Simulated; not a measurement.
# Magnetic state of CrPbO3 from several starts

A self-consistent run ends on one state, which hangs on the start. Several orders of CrPbO3 are therefore started and their energies compared.

Calculated with an electronic-structure code; PBEsol with U = 3.5 eV on Cr d; plane-wave spin-polarised DFT, collinear, default PAW files, self-consistent single point.

Experimental background.

“Unraveling structural, electronic, and magnetic ambiguities in Pb1-deltaCrO3 with an insulating charge-transfer band structure” (2024, arxiv:2410.11649) quotes from earlier work for PbCrO3, cubic perovskite (earlier literature sample): moment (ordered Cr moment from earlier neutron diffraction) 2.2 μB [literature value quoted from earlier neutron diffraction; measurement temperature not …].

Most raw output is cut from this account.

### Step 1. The structure

It takes space group Pm-3m (No. 221, cubic). Conventional cell: a = 4.011 Å, b = 4.011 Å, c = 4.011 Å, α = 90.00°, β = 90.00°, γ = 90.00°. Cr has 6 O at 2.01 Å nearest. Nearest to Pb lie 12 O at 2.84 Å. Nearest to O lie 2 Cr at 2.01 Å. Farther neighbours and most contacts between anions are not listed.

Coordinates:

```cif
data_structure
_symmetry_space_group_name_H-M 'Pm-3m'
_symmetry_Int_Tables_number 221
_cell_length_a 4.0112
_cell_length_b 4.0112
_cell_length_c 4.0112
_cell_angle_alpha 90.000
_cell_angle_beta 90.000
_cell_angle_gamma 90.000
_cell_volume 64.54
loop_
_atom_site_label
_atom_site_type_symbol
_atom_site_symmetry_multiplicity
_atom_site_Wyckoff_symbol
_atom_site_fract_x
_atom_site_fract_y
_atom_site_fract_z
_atom_site_occupancy
Cr1 Cr 1 a 0.00000 0.00000 0.00000 1
Pb1 Pb 1 b 0.50000 0.50000 0.50000 1
O1 O 3 d 0.00000 0.00000 0.50000 1
```

### Step 2. Start 1: ferro +

The density is converged from the given moments; the state reached depends on that start.

All moments start parallel, the simplest order.

The input, input.yaml:

```yaml
crystal:
  lattice:
    - [4.0112, 0.0, 0.0]
    - [0.0, 4.0112, 0.0]
    - [0.0, 0.0, 4.0112]
  atoms:
    - { symbol: Cr, position: [0.0, 0.0, 0.0], spin: 3.0 }
    - { symbol: Pb, position: [0.5, 0.5, 0.5] }
    - { symbol: O, position: [0.0, 0.0, 0.5] }
    - { symbol: O, position: [0.0, 0.5, 0.0] }
    - { symbol: O, position: [0.5, 0.0, 0.0] }
magnetization:
  spin_polarized: true
kpoints:
  mp_grid: { grid: [8, 8, 8] }
hamiltonian:
  xc: pbesol
  hubbard: { sites: [{ species: Cr, l: d, u_eff: 3.5 }] }
scf:
  occupations: { method: fermi_dirac, width: 0.1 }
checkpoint:
  write: ground.run
  compress: false
  write_wavefunctions: false
  write_every: 100000
```

Started as:

```bash
dft run input.yaml --threads 4 --pin off --max-ram 15360MiB --backend cpu --events-out ev --progress --plain --runs-dir out
```

Wall time 5.7 s (4 threads of Arm Neoverse V1, shared host); peak memory 0.47 GiB.

Site moment by atom:

```tsv
atom	site moment (μB)
Cr1	2.22
Pb2	-0.03
O3	-0.20
O4	-0.20
O5	-0.20
```

The run ends ferromagnetic, with moments up to 2.22 μB.

### Step 3. Order 2, typed as antiferro q=(1/2,1/2,1/2) +−

Wavevectors q are in fractions of the reciprocal vectors of the first cell as typed.

Now an order with opposed moments, at the same cutoff and smearing.

The shells start from the occupation matrices of the lowest run so far, in the hope that the orders share one orbital state.

This order needs a doubled cell of 10 atoms.

The input, input.yaml:

```yaml
crystal:
  lattice:
    - [8.0224, 0.0, 0.0]
    - [4.0112, 4.0112, 0.0]
    - [4.0112, 0.0, 4.0112]
  atoms:
    - { symbol: Cr, position: [0.0, 0.0, 0.0], spin: 3.0 }
    - { symbol: Cr, position: [0.5, 0.0, 0.0], spin: -3.0 }
    - { symbol: Pb, position: [0.75, 0.5, 0.5] }
    - { symbol: Pb, position: [0.25, 0.5, 0.5] }
    - { symbol: O, position: [0.75, 0.0, 0.5] }
    - { symbol: O, position: [0.25, 0.0, 0.5] }
    - { symbol: O, position: [0.75, 0.5, 0.0] }
    - { symbol: O, position: [0.25, 0.5, 0.0] }
    - { symbol: O, position: [0.25, 0.0, 0.0] }
    - { symbol: O, position: [0.75, 0.0, 0.0] }
magnetization:
  spin_polarized: true
kpoints:
  mp_grid: { grid: [4, 8, 8] }
hamiltonian:
  xc: pbesol
  hubbard:
    occupation_matrices:
      a0_more:
        matrix:
          - [0.3611, 0.0, 0.0, 0.0, 0.0]
          - [0.0, 0.9069, 0.0, 0.0, 0.0]
          - [0.0, 0.0, 0.9069, 0.0, 0.0]
          - [0.0, 0.0, 0.0, 0.3611, 0.0]
          - [0.0, 0.0, 0.0, 0.0, 0.9069]
      a0_less:
        matrix:
          - [0.2503, 0.0, 0.0, 0.0, 0.0]
          - [0.0, 0.1087, 0.0, 0.0, 0.0]
          - [0.0, 0.0, 0.1087, 0.0, 0.0]
          - [0.0, 0.0, 0.0, 0.2503, 0.0]
          - [0.0, 0.0, 0.0, 0.0, 0.1087]
    sites:
      - { site: 0, l: d, u_eff: 3.5, starting_ns: [{ spin: up, occupation_matrix: a0_more }, { spin: down, occupation_matrix: a0_less }] }
      - { site: 1, l: d, u_eff: 3.5, starting_ns: [{ spin: up, occupation_matrix: a0_less }, { spin: down, occupation_matrix: a0_more }] }
scf:
  occupations: { method: fermi_dirac, width: 0.1 }
  lower_state_search: "off"
checkpoint:
  write: ground.run
  compress: false
  write_wavefunctions: false
  write_every: 100000
```

Elapsed: 5 s, on 4 threads; peak memory 0.7 GiB; 17 s of CPU time.

Site moment by atom:

```tsv
atom	site moment (μB)
Cr1	2.22
Cr2	-2.22
Pb3	0.00
Pb4	0.00
O5	0.00
O6	0.00
O7	0.00
O8	0.00
O9	0.00
O10	0.00
```

The run ends antiferromagnetic, with moments up to 2.22 μB, 17.6 meV an atom above the first run in free energy.

### Step 4. Run 3 (antiferro q=(0,0,1/2) +−)

To compare like with like, the orbital state of the lowest run so far is carried over.

The cell is doubled to 10 atoms to hold this order.

This run holds the same structure in another cell (a 8.022 → 4.011 Å, b 5.673 → 4.011 Å, c 5.673 → 8.022 Å, α 60.0 → 90.0°, β 45.0 → 90.0°, γ 45.0 → 90.0°).

input.yaml, the sections that differ from step 3:

```yaml
crystal:
  lattice:
    - [4.0112, 0.0, 0.0]
    - [0.0, 4.0112, 0.0]
    - [0.0, 0.0, 8.0224]
  atoms:
    - { symbol: Cr, position: [0.0, 0.0, 0.0], spin: 3.0 }
    - { symbol: Cr, position: [0.0, 0.0, 0.5], spin: -3.0 }
    - { symbol: Pb, position: [0.5, 0.5, 0.25] }
    - { symbol: Pb, position: [0.5, 0.5, 0.75] }
    - { symbol: O, position: [0.0, 0.0, 0.25] }
    - { symbol: O, position: [0.0, 0.0, 0.75] }
    - { symbol: O, position: [0.0, 0.5, 0.0] }
    - { symbol: O, position: [0.0, 0.5, 0.5] }
    - { symbol: O, position: [0.5, 0.0, 0.0] }
    - { symbol: O, position: [0.5, 0.0, 0.5] }
kpoints:
  mp_grid: { grid: [8, 8, 4] }
# magnetization, hamiltonian, scf, checkpoint: as in step 3
```

The job ended after 9.5 s (4 threads; peak memory 0.89 GiB; 36 s of CPU time).

Site moment by atom:

```tsv
atom	site moment (μB)
Cr1	2.20
Cr2	-2.20
Pb3	0.00
Pb4	0.00
O5	0.00
O6	0.00
O7	-0.17
O8	0.17
O9	-0.17
O10	0.17
```

The run ends antiferromagnetic, with moments up to 2.20 μB, 13.7 meV an atom above the first run in free energy.

### Step 5. Run 4 (antiferro q=(0,1/2,1/2) +−)

The shells start from the occupation matrices of the lowest run so far, in the hope that the orders share one orbital state.

This order needs a doubled cell of 10 atoms.

This run holds the same structure in another cell (b 4.011 → 8.022 Å, c 8.022 → 5.673 Å, α 90.0 → 45.0°).

input.yaml, the sections that differ from step 4:

```yaml
crystal:
  lattice:
    - [4.0112, 0.0, 0.0]
    - [0.0, 8.0224, 0.0]
    - [0.0, 4.0112, 4.0112]
  atoms:
    - { symbol: Cr, position: [0.0, 0.0, 0.0], spin: 3.0 }
    - { symbol: Cr, position: [0.0, 0.5, 0.0], spin: -3.0 }
    - { symbol: Pb, position: [0.5, 0.0, 0.5] }
    - { symbol: Pb, position: [0.5, 0.5, 0.5] }
    - { symbol: O, position: [0.0, 0.75, 0.5] }
    - { symbol: O, position: [0.0, 0.25, 0.5] }
    - { symbol: O, position: [0.0, 0.25, 0.0] }
    - { symbol: O, position: [0.0, 0.75, 0.0] }
    - { symbol: O, position: [0.5, 0.0, 0.0] }
    - { symbol: O, position: [0.5, 0.5, 0.0] }
kpoints:
  mp_grid: { grid: [8, 4, 8] }
# magnetization, hamiltonian, scf, checkpoint: as in step 4
```

Elapsed: 9.6 s, on 4 threads; peak memory 0.91 GiB.

The run ends antiferromagnetic, with moments up to 2.21 μB, 13.6 meV an atom above the first run in free energy.

### Step 6. Energies of the orders

Lowest of the starts tried; no proof of the ground state. Ranking, by row:

```tsv
typed order	final state	order kept	energy over the lowest (meV an atom)	energy (meV a magnetic atom)	largest moment (μB)	net moment (μB a cell)	atoms
ferro +	ferromagnetic	yes	0	0	2.222	2.006	5
antiferro q=(0,1/2,1/2) +-	antiferromagnetic	yes	13.64	68.18	2.214	0	10
antiferro q=(0,0,1/2) +-	antiferromagnetic	yes	13.73	68.66	2.197	0	10
antiferro q=(1/2,1/2,1/2) +-	antiferromagnetic	yes	17.62	88.11	2.22	0	10
```

### Step 7. Check by the couplings

Couplings from a run on the lowest state (constrained moments), the nearest shells, then any above a tenth of the largest J:

```tsv
pair	distance (Å)	mean J (meV)	range within the shell (meV)
Cr–Cr	4.01	3.34	0
Cr–Cr	5.67	2.00	0
Cr–Cr	6.95	1.25	0
Cr–Cr	8.02	-0.226	0
Cr–Cr	8.97	0.0431	0
```

With E = −Σ J e·e over ordered pairs, summed pair by pair out to 9.83 Å, the orders cost (meV a magnetic atom):

```tsv
typed order	self-consistent	from the couplings
ferro +	0.0	0.0
antiferro q=(0,1/2,1/2) +-	68.2	60.5
antiferro q=(0,0,1/2) +-	68.7	66.5
antiferro q=(1/2,1/2,1/2) +-	88.1	62.1
```

### Step 8. Summary of results

| Property | Result |
| --- | --- |
| lowest state found | ferromagnetic (typed ferro +) |
| largest site moment in that state | 2.22 μB |
| net moment a cell in that state | 2.01 μB |
| next state | antiferromagnetic, 68.2 meV a magnetic atom higher |

Of the runs that finished, the ferromagnetic state from the start «ferro +» lies lowest, with moments up to 2.22 μB, 68 meV a magnetic atom below the next, an antiferromagnetic state. The moments on Cr change by no more than 2 % between the orders, so they keep their size. The couplings rank the orders otherwise than the self-consistent runs; why was not tested. These are free energies at a smearing of 0.1 eV; extrapolated to zero width the step to the next state is 79.7 meV a magnetic atom.

To bear in mind: Only free energies at a smearing of 0.1 eV are compared; with states at the Fermi level the differences shift at zero width. Only 4 distinct end states were reached, which is no proof of the ground state: further patterns and wavevectors are not in the ranking. Computed site moments are spin alone, inside a sphere; measured ones hold the orbital part as well. The cell is a database entry; whether it is the phase that this substance takes at low temperature was not checked, so the results belong to this structure alone. This state has no gap, for one spin at least. Whether the real crystal is a metal was not checked: correlation or a distortion that this level or cell lacks can open a gap in such compounds, and a U can create order in a metal.

Computed beside measured:

```
        quantity  measured  PBEsol with U = 3.5 eV on Cr d
moment (Cr) (μB)       2.2                   2.22 (+1.0 %)
```

Measured values from arxiv:2410.11649 (2024).

Verdict: The moment is off by +1.0 %. No cell relaxation is part of this session.

[Logs and program files are shortened in this print: banners, set-up blocks, solver, clock and traceback lines can be left out without a mark of their own.]

[Logs are printed without paths, hosts, clocks, repeated set-up lines and the standing remarks that a program may print on its own settings, such as how far it seeks lower states.]

[Hosts, paths, dates, database ids (printed as entryN), source tags and the programs' standing remarks are cut or masked in the printed files.]

[Where a cell is said to come from a database of computed structures, the database is the Materials Project.]
